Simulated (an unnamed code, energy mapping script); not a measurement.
## MnCuO2 (Crednerite): exchange couplings from total energies

Aim: the exchange couplings of MnCuO2 (Crednerite) from the energies of a few collinear orders, and the ordering temperature that they give.

Main program and level: unnamed code; r²SCANh; plane waves, collinear spin, no spin–orbit coupling.

The database entry behind the starting cell differs from later determinations by our own check (a about 1 % short, old inner coordinates), so it need not match the best structure at ambient conditions.

## Step 1: Starting point

It takes space group C2/m (No. 12, monoclinic). The conventional cell has a = 5.530 Å, b = 2.884 Å, c = 5.898 Å, α = 90.00°, β = 104.60°, γ = 90.00°. Nearest to Mn lie 6 O at 1.79 to 2.24 Å. Nearest to Cu lie 2 O at 2.04 Å. Nearest to O lie 3 Mn at 1.79 to 2.24 Å and 1 Cu at 2.04 Å. Farther neighbours and most contacts between anions are not listed.

A hybrid functional removes part of the self-interaction of all shells with no element-specific parameter, at many times the cost.

## Step 2: Parallel start in cell A (8 atoms)

The parallel order is the zero of energy for this cell and mesh.

Contents of input.yaml:

```yaml
crystal:
  lattice:
    - [-2.765, 1.442, 0.0]
    - [-2.765, -4.326, 0.0]
    - [-1.486705075, 0.0, 5.707548688]
  atoms:
    - { symbol: Mn, position: [0.5, 0.5, 0.0], spin: 4.5 }
    - { symbol: Mn, position: [0.0, 0.0, 0.0], spin: 4.5 }
    - { symbol: Cu, position: [0.75, 0.25, 0.5] }
    - { symbol: Cu, position: [0.25, 0.75, 0.5] }
    - { symbol: O, position: [0.876, 0.292, 0.143] }
    - { symbol: O, position: [0.376, 0.792, 0.143] }
    - { symbol: O, position: [0.624, 0.208, 0.857] }
    - { symbol: O, position: [0.124, 0.708, 0.857] }
magnetization:
  spin_polarized: true
kpoints:
  mp_grid: { grid: [6, 4, 3] }
hamiltonian:
  xc: r2scanh
scf:
  occupations: { method: fermi_dirac, width: 0.05 }
output:
  eigenvalues: true
```

The run is started by

```sh
dft run input.yaml --threads 4 --pin off --max-ram 8192MiB --backend cpu --events-out ev --progress --plain --runs-dir out
```

Numbers of over 12 decimals in the logs are rounded to 6 here.

The log of the run:

```text
Engine: dft, aarch64-unknown-linux-gnu
Pseudopotentials: kind: paw
Pseudopotential: Mn, paw, valence charge 15, recommended cutoff 500 eV (meta_gga), Mn.paw
Pseudopotential: Cu, paw, valence charge 19, recommended cutoff 500 eV (meta_gga), Cu.paw
Pseudopotential: O, paw, valence charge 6, recommended cutoff 500 eV (meta_gga), O.paw
Functional definition: r2SCANh
  parameter a = 0.1
  parameter k0 = 0.174
  parameter k1 = 0.065
  parameter a1 = 4.9479
  exchange = (1 - a)*r2scan_x(k0 = k0, k1 = k1, a1 = a1) + a*exact_x
  correlation = r2scan_c
Crystal: 8 atoms, lattice volume = 91.027 Å³
Basis set: ecut = 500 eV, 2313 PW (Γ), exchange–correlation on 96×160×180 points (64 copies of the dense FFT grid, shifted against one another)
Bands: 61, of which v1, the nominal top of the filled ones, is band 46 counted from 1 (45 counted from 0)
Symmetry: 4 space group operations
Space group: C2/m (ITA 12), of the structure as read, at distance tolerance 4.5e-5 Å
Magnetic group: BNS 12.58 (UNI 65), of the structure as read, at distance tolerance 4.5e-5 Å
k-points: 38 of 72
Non-local potential: Mn, projectors of the file, l = 0: 3, l = 1: 2, l = 2: 3, l = 3: 1
Non-local potential: Cu, projectors of the file, l = 0: 3, l = 1: 2, l = 2: 3, l = 3: 1
Non-local potential: O, projectors of the file, l = 0: 2, l = 1: 2, l = 2: 1
PAW form: soft (Blöchl's): semilocal exchange-correlation on the pseudo side does not see the compensation charge
PAW frozen core: Mn, regenerated for the run's functional, and the local potential with it (the file was generated under x = pbe(κ = 0.804, μ = 0.219515), c = pbe(β = 0.066725))
PAW frozen core: Cu, regenerated for the run's functional, and the local potential with it (the file was generated under x = pbe(κ = 0.804, μ = 0.219515), c = pbe(β = 0.066725))
PAW frozen core: O, regenerated for the run's functional, and the local potential with it (the file was generated under x = pbe(κ = 0.804, μ = 0.219515), c = pbe(β = 0.066725))
PAW one-centre angular grid: Mn, 590 points (default); XC on 160 Gauss nodes
PAW one-centre angular grid: Cu, 590 points (default); XC on 160 Gauss nodes
PAW one-centre angular grid: O, 302 points (default); XC on 160 Gauss nodes
Initial density: superposition of atomic densities (chi_scale 0.1, normalization cell, long waves kept (reshape's long-wave potential 0.39 eV rms))
Starting moments: Σ|m| = 9 μB on 2 of 8 sites
Initial wavefunctions: pseudopotential atomic-orbital guess
Functional: x = r2scan, c = r2scan; τ floored in thin density (d = 2e-4 eV/Å³), warm-up for x = 0.9 r2scan + 0.1 exact, c = r2scan; τ floored in thin density (d = 2e-4 eV/Å³)
iter 1 solved again at ethr=1.15e-2 eV; its pass at ethr=1.00e-1 eV (dr2=1.06e1 eV) is discarded
SCF iter   1: F=—  HF=-23341.609948 eV  |F-HF|=—  |Δ(HF+E_count)|=         —  Δρ=7.92e-2 (↑5.06e-2 ↓7.92e-2)  dr2=1.04e1  dr2_τ=1.56e-1  dr2_m=7.57e-1  M=7.922 μB ∫|m|=8.102 μB  β_m=0.30  ethr=1.15e-2  ⟨swp⟩=2.9  Hψ=23054  notcnv=0
preconditioner: auto → Kerker (q_TF=auto, 2.733 Å⁻¹)  [metal: Δε(μ)=0.062 eV  Ē_g=11.863 eV  σ=0.050 eV  W_gap=0.29  n_scr=34 (ndim 8)  ℏωp=30.1 eV  f_vac=0.001  D(μ)=0.82/eV (n_scr^D=4)]
spin=Collinear: Kerker preconditioning applied to the charge; magnetization (m = ρ↑ − ρ↓) channel mixes plain (no charge-response kernel on spin).
SCF iter   2: F=—  HF=-23341.623738 eV  |F-HF|=—  |Δ(HF+E_count)|=   1.38e-2  Δρ=3.63e-2 (↑3.33e-2 ↓3.63e-2)  dr2=1.56e0  dr2_τ=6.43e-2  dr2_m=4.87e-1  M=7.969 μB ∫|m|=8.145 μB  β_m=0.30  ethr=1.13e-2  ⟨swp⟩=3.0  Hψ=9647  notcnv=0  defer=4
SCF iter   3: F=—  HF=-23342.418039 eV  |F-HF|=—  |Δ(HF+E_count)|=   7.94e-1  Δρ=2.93e-2 (↑2.93e-2 ↓2.25e-2)  dr2=4.76e-1  dr2_τ=2.17e-2  dr2_m=3.66e-1  M=7.932 μB ∫|m|=8.094 μB  β_m=0.30  ethr=1.69e-3  ⟨swp⟩=4.6  Hψ=10444  notcnv=0  defer=42
SCF iter   4: F=—  HF=-23342.987548 eV  |F-HF|=—  |Δ(HF+E_count)|=   5.70e-1  Δρ=1.90e-2 (↑1.90e-2 ↓1.62e-2)  dr2=1.25e-1  dr2_τ=8.93e-3  dr2_m=2.03e-1  M=7.922 μB ∫|m|=8.075 μB  β_m=0.30  ethr=5.17e-4  ⟨swp⟩=4.5  Hψ=12909  notcnv=0  defer=21
SCF iter   5: F=—  HF=-23343.163114 eV  |F-HF|=—  |Δ(HF+E_count)|=   1.76e-1  Δρ=1.39e-2 (↑1.39e-2 ↓1.17e-2)  dr2=5.00e-2  dr2_τ=4.72e-3  dr2_m=1.20e-1  M=7.914 μB ∫|m|=8.055 μB  β_m=0.30  ethr=1.36e-4  ⟨swp⟩=3.3  Hψ=10091  notcnv=0  defer=16
SCF iter   6: F=—  HF=-23343.254615 eV  |F-HF|=—  |Δ(HF+E_count)|=   9.15e-2  Δρ=9.30e-3 (↑9.09e-3 ↓9.30e-3)  dr2=1.16e-2  dr2_τ=2.72e-3  dr2_m=6.81e-2  M=7.917 μB ∫|m|=8.047 μB  β_m=0.30  ethr=5.44e-5  ⟨swp⟩=3.4  Hψ=10414  notcnv=0  defer=13
SCF iter   7: F=—  HF=-23343.299585 eV  |F-HF|=—  |Δ(HF+E_count)|=   4.50e-2  Δρ=7.37e-3 (↑6.91e-3 ↓7.37e-3)  dr2=4.55e-3  dr2_τ=1.64e-3  dr2_m=4.10e-2  M=7.924 μB ∫|m|=8.043 μB  β_m=0.30  ethr=1.26e-5  ⟨swp⟩=3.7  Hψ=11578  notcnv=0  defer=19
Mixer restart at iter 7: flushing history
spin-set hold released at iteration 7 (site moments contracting): the magnetisation degrees of freedom join the quasi-Newton model from the next iteration; the mixer history was flushed
SCF iter   8: F=—  HF=-23343.325057 eV  |F-HF|=—  |Δ(HF+E_count)|=   2.55e-2  Δρ=5.76e-3 (↑5.52e-3 ↓5.76e-3)  dr2=3.26e-3  dr2_τ=9.65e-4  dr2_m=2.57e-2  M=7.925 μB ∫|m|=8.036 μB  β_m=0.64  ethr=4.95e-6  ⟨swp⟩=3.3  Hψ=9777  notcnv=0  defer=8
[...]
eigensolver tolerance schedule: the retry pair's looser diagonalisation over-reported the residual by 0.10 of it (diagonalisation noise at 0.11 of the residual, at the tolerance the schedule requests for it); recorded, not acted on — ethr = c·dr2/N_el stays at c = 1.0e-1
[...]
SCF 1 converged in 19 iterations: F = -23343.359038 eV  dr2 = 1.47e-10
  greatest PAW one-centre occupation: 1.003 electrons in one spin orbital (limit 2), on the Mn atom at site 1 (counted from 0), in its partial waves of l = 1
Initial density: handed on by an earlier stage of this run
Starting moments: Σ|m| = 9 μB on 2 of 8 sites; this step starts from the density that it was given
Initial wavefunctions: those handed on with the density
Functional: x = 0.9 r2scan + 0.1 exact, c = r2scan; τ floored in thin density (d = 2e-4 eV/Å³)
Frozen-core exchange: fock
[...]
preconditioner: auto → none  [insulator: Δε(μ)=0.290 eV  Ē_g=13.357 eV  σ=0.050 eV  W_gap=0.90  n_scr=34 (ndim 8)  ℏωp=30.1 eV  f_vac=0.036  D(μ)=0.03/eV (n_scr^D=0)]
[...]
SCF iter   3: F=—  HF=-23339.858284 eV  |F-HF|=—  |Δ(HF+E_count)|=   9.46e-5  Δρ=3.18e-3 (↑3.18e-3 ↓3.00e-3)  dr2=9.04e-3  dr2_τ=1.69e-4  dr2_m=4.67e-3  M=8.000 μB ∫|m|=8.088 μB  β_m=0.42  ethr=1.28e-5  ⟨swp⟩=4.0  Hψ=11589  notcnv=0
SCF iter   4: F=—  HF=-23339.860517 eV  |F-HF|=—  |Δ(HF+E_count)|=   2.23e-3  Δρ=1.49e-3 (↑1.22e-3 ↓1.49e-3)  dr2=3.48e-3  dr2_τ=1.45e-4  dr2_m=5.72e-4  M=8.000 μB ∫|m|=8.090 μB  β_m=0.38  ethr=9.19e-6  ⟨swp⟩=3.8  Hψ=10309  notcnv=0  defer=5
SCF iter   5: F=—  HF=-23339.859916 eV  |F-HF|=—  |Δ(HF+E_count)|=   6.01e-4  Δρ=5.25e-4 (↑5.25e-4 ↓2.96e-4)  dr2=1.31e-4  dr2_τ=3.93e-6  dr2_m=1.02e-4  M=8.000 μB ∫|m|=8.092 μB  β_m=0.44  ethr=3.67e-6  ⟨swp⟩=3.4  Hψ=9567  notcnv=0  defer=2
SCF iter   6: F=—  HF=-23339.859971 eV  |F-HF|=—  |Δ(HF+E_count)|=   5.54e-5  Δρ=2.00e-4 (↑1.68e-4 ↓2.00e-4)  dr2=4.07e-5  dr2_τ=8.16e-7  dr2_m=1.49e-5  M=8.000 μB ∫|m|=8.092 μB  β_m=0.54  ethr=1.31e-7  ⟨swp⟩=4.1  Hψ=11532  notcnv=0
SCF iter   7: F=-23339.859984 eV  HF=-23339.859983 eV  |F-HF|=5.25e-7  |Δ(HF+E_count)|=   1.19e-5  Δρ=5.82e-5 (↑5.82e-5 ↓3.75e-5)  dr2=1.41e-6  dr2_τ=5.18e-8  dr2_m=1.69e-6  M=8.000 μB ∫|m|=8.092 μB  ethr=4.08e-8  ⟨swp⟩=3.8  Hψ=9530  notcnv=0  defer=12
SCF 2 stopped early in 7 iterations: F = -23339.859984 eV  dr2 = 1.41e-6
  greatest PAW one-centre occupation: 1.004 electrons in one spin orbital (limit 2), on the Mn atom at site 1 (counted from 0), in its partial waves of l = 1
hybrid outer 1: dexx = +2.220e-2 eV, tail = 2.41e-5 eV
Frozen-core exchange: fock
SCF iter   1: F=—  HF=-23339.860083 eV  |F-HF|=—  |Δ(HF+E_count)|=         —  Δρ=3.10e-5 (↑3.10e-5 ↓2.67e-5)  dr2=4.39e-7  dr2_τ=2.62e-8  dr2_m=4.95e-7  M=8.000 μB ∫|m|=8.092 μB  β_m=0.30  ethr=1.31e-7  ⟨swp⟩=7.0  Hψ=11584  notcnv=0
preconditioner: auto → none  [insulator: Δε(μ)=0.854 eV  Ē_g=13.287 eV  σ=0.050 eV  W_gap=1.00  n_scr=34 (ndim 8)  ℏωp=30.1 eV  f_vac=0.043  D(μ)=0.00/eV (n_scr^D=0)]
SCF iter   2: F=—  HF=-23339.860084 eV  |F-HF|=—  |Δ(HF+E_count)|=   9.84e-7  Δρ=3.30e-5 (↑3.30e-5 ↓1.45e-5)  dr2=2.16e-7  dr2_τ=9.99e-9  dr2_m=4.22e-7  M=8.000 μB ∫|m|=8.092 μB  β_m=0.45  ethr=3.89e-10  ⟨swp⟩=4.2  Hψ=14609  notcnv=0  defer=7
SCF iter   3: F=—  HF=-23339.860084 eV  |F-HF|=—  |Δ(HF+E_count)|=   2.94e-7  Δρ=1.92e-5 (↑1.92e-5 ↓1.77e-5)  dr2=8.41e-8  dr2_τ=4.72e-9  dr2_m=2.34e-7  M=8.000 μB ∫|m|=8.092 μB  β_m=0.73  ethr=2.22e-10  ⟨swp⟩=3.9  Hψ=9814  notcnv=0  defer=18
SCF iter   4: F=—  HF=-23339.860085 eV  |F-HF|=—  |Δ(HF+E_count)|=   3.47e-7  Δρ=1.10e-5 (↑1.10e-5 ↓5.54e-6)  dr2=1.83e-7  dr2_τ=6.73e-10  dr2_m=2.45e-8  M=8.000 μB ∫|m|=8.092 μB  β_m=0.66  ethr=8.65e-11  ⟨swp⟩=4.3  Hψ=13883  notcnv=0  defer=9
SCF iter   5: F=-23339.860085 eV  HF=-23339.860085 eV  |F-HF|=7.25e-8  |Δ(HF+E_count)|=   2.17e-8  Δρ=6.51e-6 (↑6.51e-6 ↓5.20e-6)  dr2=8.23e-8  dr2_τ=7.68e-10  dr2_m=6.96e-9  M=8.000 μB ∫|m|=8.092 μB  ethr=8.65e-11  ⟨swp⟩=3.7  Hψ=11845  notcnv=0  defer=8
SCF 3 converged in 5 iterations: F = -23339.860085 eV  dr2 = 8.23e-8
hybrid outer 2: dexx = +1.196e-6 eV, tail = 2.21e-7 eV, Δε = 2.17e-3 eV (about 2.64e-4 eV left of the loop's levels)
this state was not tested for a lower state beside it, because the functional holds exact exchange (a hybrid, or Hartree-Fock), whose exchange loop this test does not read (fock_operator); the stability check (scf.self_checks: high) cannot read this state: a pseudopotential is PAW: the check reads norm-conserving sets alone
hybrid SCF converged: 2 outer / 12 inner (+19 warm-up), last move |dexx| = 1.20e-6 eV, tail = 2.21e-7 eV
Magnetization: 8.0000 μB (50.0000 up, 42.0000 down)
Absolute magnetization: 8.1055 μB (∫|ρ↑−ρ↓|, with the PAW one-centre terms)
Spin contamination: 0.0531 ħ² per cell (⟨S²⟩ above its minimum at these occupations)
Per-site moments (μB) at R_I (Å): [(3.103828, 0.738364), (3.103828, 0.738364), (0.018660, 0.840952), (0.018660, 0.840952), (0.079945, 0.738364), (0.079945, 0.738364), (0.079945, 0.738364), (0.079945, 0.738364)]
Free energy (F): -23339.860085 eV
Frozen-core exchange: fock
Harris-Foulkes:  -23339.860085 eV  (|F-HF|=7.25e-8)
Internal energy: -23339.860081 eV  (E = F + TS)
E sigma→0 (E₀):  -23339.860083 eV
Entropy (-TS):   -0.000003 eV (-0.000 meV/atom)
Fermi energy:    11.575780 eV
--- Per-component energies (eV) ---
  E_band       = -1699.849217
  E_kinetic    = 1914.857606
  E_local      = -15449.802650  (includes V_loc(G=0)·N_el)
  E_nonlocal   = 1499.887142
  E_hartree    = 6582.474977
  E_xc         = -614.731755
  E_vxc        = -891.975537  (∫ρ·V_xc dr)
  E_exx        = -186.809535  (= α·E_x^exact, valence–valence)
  E_paw        = -6511.141321  (= ΣΔE_a)
  E_vpaw       = -1621.000204  (= ΣTr[D̂ρ^β])
  E_aug_tail   = 0.004335  (compensation charges beyond the density's cutoff)
  E_vtau       = 56.861335  (kinetic-family band-sum trace: ∫τ·v_τ [+ j·A + Jᵃ·Aᵃ] dr)
  E_ewald      = -10573.077332
  E_core_change = -1.521550  (= ΣΔE_core)
  E_smearing   = -0.000003  (= −TS)
  E_closure    = -0.000000  (closes the sum)
  Σ components = -23339.860085   (vs F -23339.860085, Δ=3.64e-12)
--- Band table (eV; the first three rows and the last of 76) ---
  k-point 0 ↑: bands = [... 42 lower, 8.0890, 8.2291, 8.3147, 8.3374, 8.3744, 9.4075, 10.6341, 11.1459, ... 11 higher]
  k-point 1 ↑: bands = [... 42 lower, 8.3006, 8.3811, 8.3896, 8.5532, 8.8879, 9.4252, 10.7532, 11.0366, ... 11 higher]
  k-point 2 ↑: bands = [... 42 lower, 8.1745, 8.2039, 8.2688, 8.4718, 8.6130, 9.0058, 10.4593, 10.8684, ... 11 higher]
  k-point 37 ↓: bands = [... 42 lower, 13.2070, 13.2530, 14.2268, 14.3983, 14.5573, 14.5853, 14.7718, 14.9446, ... 11 higher]
```

The job ended after 4.1 min (4 threads of Arm Neoverse V1, shared host; peak memory 4.5 GiB; 15 min of CPU time).

Reading the cycles: dr2 is the Hartree energy of the density residual (eV), the measure of convergence; HF is the Harris–Foulkes estimate of the energy, which meets the free energy F at convergence.

Spin moment in the sphere by atom:

```csv
atom,spin moment in the sphere (μB)
Mn1,3.10
Mn2,3.10
Cu3,0.02
Cu4,0.02
O5,0.08
O6,0.08
O7,0.08
O8,0.08
```

The run ends ferromagnetic.

## Step 3: Compensated +− start in cell A (8 atoms)

This order reverses 2 of the 2 neighbours at 2.88 Å and 2 of the 4 neighbours at 3.12 Å, counted for an average magnetic atom.

input.yaml: that of step 2 with these lines changed.

```diff
@@ -7,3 +7,3 @@
     - { symbol: Mn, position: [0.5, 0.5, 0.0], spin: 4.5 }
-    - { symbol: Mn, position: [0.0, 0.0, 0.0], spin: 4.5 }
+    - { symbol: Mn, position: [0.0, 0.0, 0.0], spin: -4.5 }
     - { symbol: Cu, position: [0.75, 0.25, 0.5] }
```

The log of the run:

```text
[...]
Crystal: 8 atoms, lattice volume = 91.027 Å³
Basis set: ecut = 500 eV, 2313 PW (Γ), exchange–correlation on 96×160×180 points (64 copies of the dense FFT grid, shifted against one another)
Bands: 61, of which v1, the nominal top of the filled ones, is band 46 counted from 1 (45 counted from 0)
Symmetry: 2 space group operations
[...]
k-points: 38 of 72
[...]
Starting moments: Σ|m| = 9 μB on 2 of 8 sites
Starting magnetic order: antiferromagnet; a translation exchanges its spin sublattices: spin-degenerate at every k-point
[...]
the translation (0.5, 0.5, 0) carries every atom to within crystal.symmetry.tolerance of an atom of its element with the starting moment reversed, but both spin channels are solved: under a hybrid functional one channel is solved only on norm-conserving pseudopotentials (hamiltonian.pseudopotentials.kind)
[...]
SCF iter  13: F=-23343.654648 eV  HF=-23343.654655 eV  |F-HF|=7.56e-6  |Δ(HF+E_count)|=   9.87e-6  Δρ=4.72e-5 (↑4.72e-5 ↓4.72e-5)  dr2=1.71e-5  dr2_τ=6.59e-8  dr2_m=1.32e-7  M=-0.000 μB ∫|m|=7.495 μB  ethr=1.03e-7  ⟨swp⟩=2.2  Hψ=8163  notcnv=0  defer=3
SCF 1 stopped early in 13 iterations: F = -23343.654648 eV  dr2 = 1.71e-5
[...]
Frozen-core exchange: fock
SCF iter   1: F=—  HF=-23340.106764 eV  |F-HF|=—  |Δ(HF+E_count)|=         —  Δρ=9.61e-3 (↑9.61e-3 ↓9.61e-3)  dr2=1.84e-1  dr2_τ=7.91e-4  dr2_m=1.98e-2  M=-0.000 μB ∫|m|=7.653 μB  β_m=0.30  ethr=1.86e-7  ⟨swp⟩=8.6  Hψ=22983  notcnv=0
[...]
SCF iter   7: F=-23340.097328 eV  HF=-23340.097331 eV  |F-HF|=2.55e-6  |Δ(HF+E_count)|=   1.02e-5  Δρ=8.05e-5 (↑7.91e-5 ↓8.05e-5)  dr2=4.73e-6  dr2_τ=8.55e-8  dr2_m=3.61e-6  M=0.000 μB ∫|m|=7.696 μB  ethr=4.99e-9  ⟨swp⟩=2.9  Hψ=17379  notcnv=0  defer=41
SCF 2 stopped early in 7 iterations: F = -23340.097328 eV  dr2 = 4.73e-6
[...]
hybrid outer 1: dexx = +1.921e-2 eV, tail = 3.84e-5 eV
Frozen-core exchange: fock
SCF iter   1: F=—  HF=-23340.097384 eV  |F-HF|=—  |Δ(HF+E_count)|=         —  Δρ=2.06e-5 (↑2.06e-5 ↓2.06e-5)  dr2=7.24e-7  dr2_τ=2.06e-8  dr2_m=1.38e-7  M=0.000 μB ∫|m|=7.696 μB  β_m=0.30  ethr=2.08e-7  ⟨swp⟩=6.6  Hψ=9924  notcnv=0
[...]
SCF iter   3: F=-23340.097385 eV  HF=-23340.097385 eV  |F-HF|=7.31e-8  |Δ(HF+E_count)|=   8.46e-9  Δρ=1.14e-5 (↑1.10e-5 ↓1.14e-5)  dr2=3.72e-8  dr2_τ=4.65e-9  dr2_m=8.44e-8  M=0.000 μB ∫|m|=7.696 μB  ethr=3.35e-10  ⟨swp⟩=3.4  Hψ=8951  notcnv=0  defer=25
SCF 3 converged in 3 iterations: F = -23340.097385 eV  dr2 = 3.72e-8
[...]
Magnetization: 0.0000 μB (46.0000 up, 46.0000 down)
Absolute magnetization: 7.7080 μB (∫|ρ↑−ρ↓|, with the PAW one-centre terms)
[...]
Per-site moments (μB) at R_I (Å): [(3.047469, 0.738364), (-3.047470, 0.738364), (1.3049537738418389e-7, 0.840952), (1.3049537749441996e-7, 0.840952), (0.042532, 0.738364), (-0.042531, 0.738364), (-0.042531, 0.738364), (0.042532, 0.738364)]
Free energy (F): -23340.097385 eV
Frozen-core exchange: fock
[...]
Internal energy: -23340.097385 eV  (E = F + TS)
E sigma→0 (E₀):  -23340.097385 eV
Fermi energy:    11.358815 eV
[...]
--- Band table (eV; the first three rows and the last of 76) ---
  k-point 0 ↑: bands = [... 42 lower, 8.2714, 8.3469, 9.4192, 10.1682, 12.1565, 13.2369, 14.2934, 14.5002, ... 11 higher]
  k-point 1 ↑: bands = [... 42 lower, 8.3822, 8.6947, 9.4059, 10.2070, 12.9846, 13.5536, 14.1982, 14.2746, ... 11 higher]
  k-point 2 ↑: bands = [... 42 lower, 8.2418, 8.7993, 8.9786, 10.3694, 12.3323, 12.9613, 14.2911, 14.3606, ... 11 higher]
  k-point 37 ↓: bands = [... 42 lower, 8.5020, 9.3760, 9.4894, 9.8864, 13.1534, 13.6359, 14.2091, 14.6239, ... 11 higher]
```

It took 3.7 min on 4 threads; peak memory 4.5 GiB.

Spin moment in the sphere by atom:

```csv
atom,spin moment in the sphere (μB)
Mn1,3.05
Mn2,-3.05
Cu3,0.00
Cu4,0.00
O5,0.04
O6,-0.04
O7,-0.04
O8,0.04
```

The run ends antiferromagnetic, 118.65 meV a magnetic atom below the parallel order of its cell.

[end of part 1 of 2]

[Logs and program files are shortened in this print: banners, set-up blocks, solver, clock and traceback lines can be left out without a mark of their own.]

[Logs are printed without paths, hosts, clocks, repeated set-up lines and the standing remarks that a program may print on its own settings, such as how far it seeks lower states.]

[Hosts, paths, dates, database ids (printed as entryN), source tags and the programs' standing remarks are cut or masked in the printed files.]

[Where a cell is said to come from a database of computed structures, the database is the Materials Project.]
